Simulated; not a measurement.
# Electronic dielectric constant of R-3m NaHF₂, scaled by density from the C2 form

I have a computed electronic dielectric constant for the C2 form of NaHF₂ and want to know what it implies for the less dense R-3m form. Such a rule would give the refractive index of one polymorph from that of another without a new response calculation. I also have a full calculation for the R-3m form, so I can see whether density alone accounts for the change.

## From one dipole to three rules

I treat each formula unit as one isotropic dipole of polarisability α in a volume V. In Gaussian units

P = (α/V) E_loc, E_loc = E + bP

With εE = E + 4πP this gives

ε − 1 = 4π(α/V) / (1 − bα/V)

The constant b says how strongly the neighbours' dipoles act on each unit. For point dipoles on cubic sites b = 4π/3. Neither form is cubic, so I use the mean of the principal values of ε and accept the cubic b as an approximation. For electrons spread evenly through the cell, the local field is the average field and b = 0. If α is the same in both forms, the two limits are

Lorentz-Lorenz: V(ε − 1)/(ε + 2) = 4πα/3 = constant

Drude: V(ε − 1) = 4πα = constant

The Gladstone-Dale rule, V(n − 1) = constant with n = √ε, is empirical and falls between them. All three agree to first order in ε − 1, and all make ε fall as the crystal expands.

| quantity | symbol | value | unit | origin |
| --- | --- | --- | --- | --- |
| volume per formula unit, known form | V_1 | 43.22 | Å³ | from the cell |
| electronic dielectric constant there, mean of the principal values (field response with local fields) | ε_1 | 1.813 | – | computed [1] |
| volume per formula unit, this form | V_2 | 47.96 | Å³ | from the cell |
| computed constant at the second volume, used only to infer the change of polarisability | ε_2 | 1.732 | – | computed [2] |
| origin of the two cells | cells | relaxed with PBEsol; relaxed with PBEsol | – | structures |
| least direct gap at the first volume | E(g,1) | 7.13 | eV | computed [1] |
| least direct gap at the second volume | E(g,2) | 7.06 | eV | computed [2] |

[1] Computed: unnamed code, DFT PBEsol+D3(BJ), scalar-relativistic, plane waves, PAW.

[2] Computed: unnamed code, DFT PBEsol, scalar-relativistic, plane waves, PAW.

Starting structures of one or more of the runs came from the Crystallography Open Database and the Materials Project. The C2 cell was relaxed with the D3(BJ) dispersion correction and the R-3m cell without it; the table names only the functional common to both.

## Scaling the C2 value

The ratio of densities is

ρ₂/ρ₁ = V₁/V₂ = 43.22 Å³ / 47.96 Å³ = 0.9012

For Lorentz-Lorenz I scale the factor x = (ε − 1)/(ε + 2) and solve back for ε:

x₁ = (1.813 − 1)/(1.813 + 2) = 0.2132

x₂ = 0.2132 × 0.9012 = 0.1921

ε_LL = (1 + 2 × 0.1921)/(1 − 0.1921) = 1.713

The Drude form scales ε − 1 directly:

ε_D = 1 + (1.813 − 1) × 0.9012 = 1.733

For Gladstone-Dale, √1.813 − 1 = 0.3465, so

ε_GD = (1 + 0.3465 × 0.9012)² = 1.722

## Letting the dipole change

A bifluoride ion, FHF⁻, with more room should be easier to polarise, so a fixed α is doubtful. Keeping the full Lorentz field, I can infer α in each form. Here the computed ε₂ enters as an input, so this step is a diagnosis and not a prediction.

α₁ = 3 × 43.22 Å³ × 0.2132/(4π) = 2.200 Å³

α₂ = [3 × 47.96 Å³/(4π)] × (1.732 − 1)/(1.732 + 2) = 2.246 Å³

If α varies as V^Λ, then

Λ = ln(α₂/α₁)/ln(V₂/V₁) = ln(2.246/2.200)/ln(47.96/43.22) = 0.02069/0.1041 = 0.20

The limits help me read this: Λ = 0 is the fixed dipole, while Λ = 1 keeps α/V, and hence ε, unchanged.

| quantity | by hand | reference | unit | hand value less reference |
| --- | --- | --- | --- | --- |
| Lorentz-Lorenz, against the calculation at the second volume | 1.713 | 1.732 (a) | – | −0.019 (−1.1 %) |
| Drude form, against the calculation at the second volume | 1.733 | 1.732 (a) | – | +0.0010 (+0.1 %) |
| Gladstone-Dale, against the calculation at the second volume | 1.722 | 1.732 (a) | – | −0.010 (−0.6 %) |

(a) Full calculation, as in [2].

## What the agreement means

The reference is a PBEsol calculation, not a measurement. Percentages of ε flatter the rules, because ε would be 1 even with no crystal there. The fairer measure is the fall from the C2 value: 0.081 in the full calculation, against 0.100 from Lorentz-Lorenz, 0.091 from Gladstone-Dale and 0.080 from Drude. Lorentz-Lorenz thus overstates the fall by about a quarter, while Drude agrees within rounding.

I don't take the Drude result as evidence that local fields are absent. The valence electrons sit close to the fluorine atoms of the bifluoride ions, so I expect b to be well above zero. A local field steepens the fall of ε on expansion, and a growing α makes it gentler; the Drude form omits both. Its success is then probably a cancellation. Two values of ε cannot prove this, since they do not fix b and Λ separately.

The gaps do not settle the matter. For an electron bound by a spring of frequency ω₀, the displacement in a field, and so α, goes as 1/ω₀². The least direct gap is about 1 % smaller in the R-3m form, which taken alone would suggest a softer dipole. But the full calculations show that the smallest gap of all, which is indirect, is about 3 % larger there. The band edges therefore do not tell how the mean excitation energy changes.

The arrangement of the atoms changes along with the density, so Λ = 0.20 describes this pair of forms and is not a pure volume derivative. The dispersion correction does not spoil the comparison at the stated volumes: it acts on the nuclear positions and leaves the electronic response at a fixed structure alone. It does affect the volumes, however, and part of their 4.74 Å³ difference may come from the unequal treatment. Each 1 % taken off the R-3m volume would raise the predictions by 0.007 to 0.009.

Density thus gives the direction of the change, and its size to within about a quarter whichever rule is used. For a real crystal the starting value matters as well. A semilocal functional usually makes ε − 1 too large, and the scaling passes nearly all of that error on. My answer is therefore 1.71 to 1.73 on the PBEsol scale, with a measured value likely to be somewhat lower.

## A neighbouring quantity

The same law gives the change of refractive index when the R-3m crystal alone is compressed. Computing or measuring that change, with the atomic arrangement kept, would test whether the inferred growth of α belongs to the volume or to the change of structure.

Wall times in the study that this comes from, which may hold more runs than are used here (NaHF2, 4 atoms, cutoff 420 eV), on shared hosts:

| run | level | k-mesh | hardware | runs | wall time |
| --- | --- | --- | --- | --- | --- |
| cell relaxation | PBEsol+D3(BJ) | 6×6×8 | 2 threads of Arm Neoverse V1 | 2 | 7.6 to 43 s each |
| DFPT phonons | PBEsol+D3(BJ) | 6×6×8 | 2 threads of Arm Neoverse V1 | 1 | 78 s |
| cell relaxation | PBEsol | 9×9×9 | 2 threads of Arm Neoverse N1 | 2 | 11 to 18 s each |
| DFPT phonons | PBEsol | 9×9×9 | 2 threads of Arm Neoverse N1 | 1 | 2.6 min |
